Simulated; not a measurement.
# Where V_Mg puts its levels in the gap of MgF2 (P4_2/mnm), part 2 of 2

Wanted: the transition levels of a vacancy in MgF2 (P4_2/mnm), from a cell of 72 host atoms with 1 Mg taken out.

Place-levels on PBEsol runs: charge-transition levels and formation energies with image-charge correction and potential alignment at the atomic sites; PAW set soft_1.

So far. Step 3 (Placing the levels, PBEsol): Under PBEsol the gap is 6.89 eV, (+1/0) 0.00 (with band filling), (0/−1) 0.50, (−1/−2) 1.61 eV.

### 3. Placing the levels, PBEsol (continued)

Limit set by the element alone; other compounds of these elements are not counted. Chemical potentials from the elements' reference states: Mg 0.00 eV, F -5.30 eV. Formation energy by charge state (Mg-rich; gap 6.89 eV):

```
charge  at valence top (eV)  at conduction bottom (eV)  correction included (eV)
    +1                13.22                      20.11                     -0.44
     0                13.22                      13.22                      0.00
    −1                13.73                       6.84                      0.69
    −2                15.34                       1.56                      2.12
```

```
Fermi level (eV)  lowest formation energy (eV)
            0.00                         13.22
            0.63                         13.10
            1.25                         12.47
            1.88                         11.58
            2.50                         10.33
            3.13                          9.08
            3.76                          7.82
            4.38                          6.57
            5.01                          5.32
            5.64                          4.07
            6.26                          2.81
            6.89                          1.56
```

### 4. place-levels, r2SCAN

r2SCAN on the same structure is run to see how far the result rests on the functional, though not on the errors that semilocal functionals share; the sampling changes too, to one point at (¼, ¼, ¼), so differences hold both changes.

Input file qm2.r2scan/input.yaml:

```yaml
crystal:
  checkpoint: "../qm2.relax.run"
  host: checkpoint
total_charge: -2
basis:
  ecutwfc: 500
  xc_grid: 2
hamiltonian:
  xc: r2scan
  pseudopotentials: { kind: paw, paw: { folder: soft_1 } }
kpoints:
  mp_grid: { grid: [1, 1, 1], shift: [0.25, 0.25, 0.25] }
scf:
  occupations: { method: fermi_dirac, width: 0.01 }
  max_iter: 80
output:
  forces: true
  eigenvalues: true
  charged_corrections:
    epsilon: [2.03, 2.03, 2.06]
    static_epsilon: [5.73, 5.73, 4.84]
    defect_position: [0.5, 0.5, 0.666667]
  eigenstates: { localisation: true }
  populations: true
checkpoint:
  write: "../qm2.r2scan.run"
  compress: false
  write_wavefunctions: false
  write_every: 100000
```

It took 41 s on 4 threads of Arm Neoverse V1, shared host; peak memory 2.1 GiB.

Input file levels.r2scan.yaml:

```yaml
host:
  run: host.r2scan.run
states: [qm2.r2scan.run, qm1_M1.r2scan.run, q0.r2scan.run, q0_M2.r2scan.run, qp1_M1.r2scan.run, qp1_M3.r2scan.run]
geometry_from:
  qm2.r2scan.run: qm2.relax.run
  qm1_M1.r2scan.run: qm1_M1.relax.run
  q0.r2scan.run: q0.relax_smeared.run
  q0_M2.r2scan.run: q0_M2.relax.run
  qp1_M1.r2scan.run: qp1_M1.relax_smeared.run
  qp1_M3.r2scan.run: qp1_M3.relax.run
  host.r2scan.run: host.relax.run
chemical_potentials:
  Mg:
    energy: -1926.407918
    dataset: "<sha256 of the dataset>"
```

The run is started by

```console
$ dft place-levels levels.r2scan.yaml -- --threads 4 --pin off --max-ram 15073MiB
```

Numbers of over 12 decimals in the logs are rounded to 6 here.

The log of the run:

```text
[...]
(0/-1) 0.643 eV above the valence edge, 7.341 eV under the conduction edge
(-1/-2) 1.739 eV above the valence edge, 6.246 eV under the conduction edge
formation energy of charge +1: +14.379 eV with the Fermi level at the valence edge
formation energy of charge 0: +14.379 eV with the Fermi level at the valence edge
formation energy of charge -1: +15.022 eV with the Fermi level at the valence edge
formation energy of charge -2: +16.761 eV with the Fermi level at the valence edge
  edges by r2scan, gap 7.984 eV; the host is sampled to repeats of 13.06 Å
[... the lines on each state left out ...]
```

It took 0.42 s on 4 threads.

Under r2SCAN the gap is 7.98 eV, (+1/0) 0.00 (with band filling), (0/−1) 0.64, (−1/−2) 1.74 eV; the stage before (PBEsol, at other k-points) gave a gap of 6.89 eV and levels within 0.14 eV of these.

### 5. Another choice

In this try the input is made faulty on purpose, to show what that does.

A choice is tested by changing it alone.

levels.try0.yaml is levels.point.yaml with these lines changed:

```diff
-static_epsilon: [5.73, 5.73, 4.84]
+static_epsilon: [2.03, 2.03, 2.06]
```

The run is started by

```console
$ dft place-levels levels.try0.yaml -- --threads 4 --pin off --max-ram 15073MiB
```

The log of the run:

```text
[...]
(0/-1) 0.935 eV above the valence edge, 5.952 eV under the conduction edge
(-1/-2) 2.917 eV above the valence edge, 3.970 eV under the conduction edge
formation energy of charge +1: +13.225 eV with the Fermi level at the valence edge
formation energy of charge 0: +13.225 eV with the Fermi level at the valence edge
formation energy of charge -1: +14.160 eV with the Fermi level at the valence edge
formation energy of charge -2: +17.077 eV with the Fermi level at the valence edge
vertical -2 to 0: no energy, since no alignment is typed
vertical -1 to 0: no energy, since no alignment is typed
vertical +1 to 0: no energy, since no alignment is typed
vertical +1 to 0: no energy, since no alignment is typed
[...]
[... the lines on each state left out ...]
```

Elapsed: 0.73 s, on 4 threads of Arm Neoverse V1, shared host.

The change: the electronic dielectric constant for relaxed ions.

Levels in eV above the valence top; the changed ones are not the defect's:

```csv
,gap (eV),(+1/0),(0/−1),(−1/−2)
changed,6.89,0.00,0.94,2.92
as set up,6.89,0.00,0.50,1.61
```

The largest shift is 1.30 eV, band-filling terms included.

### 6. Cost and result

Levels between neighbouring charges, in eV above each run's own valence top:

```csv
,gap (eV),(+1/0),(0/−1),(−1/−2),CPU time a state at this stage (restarts are quicker than cold starts)
"PBEsol, 2×2×2 shifted mesh",6.89,0.00,0.50,1.61,20 min
"r2SCAN on PBEsol structures, (¼, ¼, ¼)",7.98,0.00,0.64,1.74,26 min
```

### 7. What came out

| Quantity | Value |
| --- | --- |
| gap of the host | 6.89 eV (PBEsol) |
| level (plus 1/0) | 0.00 eV above the valence top (-0.31 eV above the valence top without the band-filling term) |
| level (0/minus 1) | 0.50 eV above the valence top |
| level (minus 1/minus 2) | 1.61 eV above the valence top |
| lowest of the charges placed, just above the valence top (0.02 eV) | 0 |
| lowest of the charges placed, just below the conduction bottom (0.02 eV) | −2 |
| lowest formation energy at mid-gap of the charges run, F-rich | -2.14 eV |
| lowest formation energy at mid-gap of the charges run, Mg-rich | 8.45 eV |

In words: Of the charges placed (−2, −1, 0 and +1), the lowest changes at 0.50 eV (0/−1) and 1.61 eV (−1/−2) above the valence top, in a gap of 6.89 eV. (0/−1) lies nearer to a band edge than the share of the finite-size correction in it (0.69 eV), and that correction holds for a localised charge alone. Charges below −2 were not placed, so these runs say nothing of levels that involve them. States placed: +1 at 3 μB and 1 μB; 0 at 2 μB and 0 μB; −1 at 1 μB; −2 at 0 μB. Other spin states or structures, where not listed, weren't placed. The program finds carriers beyond a band edge of the host and adds a band-filling term at charge +1 (-0.31 eV); steps to such a charge show no bound level, and a defect level inside a band would be read the same way. Corrections reach 2.1 eV, so the cell is small for these charges and their levels are rough. Limits: PBEsol makes the gap too small and tends to spread out bound carriers; where a gas molecule sets a chemical potential or the host's formation energy, its binding is uncorrected.

[Logs are printed without paths, hosts, clocks, repeated set-up lines and the standing remarks that a program may print on its own settings, such as how far it seeks lower states.]

[Hosts, paths, dates, database ids (printed as entryN), source tags and the programs' standing remarks are cut or masked in the printed files.]

[Where a table of states has a column of steps, it counts the stored structures, which are thinned; the runs took as many ionic steps or more.]

[A defect's name tells the site on which it was built; relaxed atoms can leave that site.]

[For some hosts the program warned that the k-mesh of the response run may be too coarse for force constants and the static dielectric constant; such warnings are not shown here.]
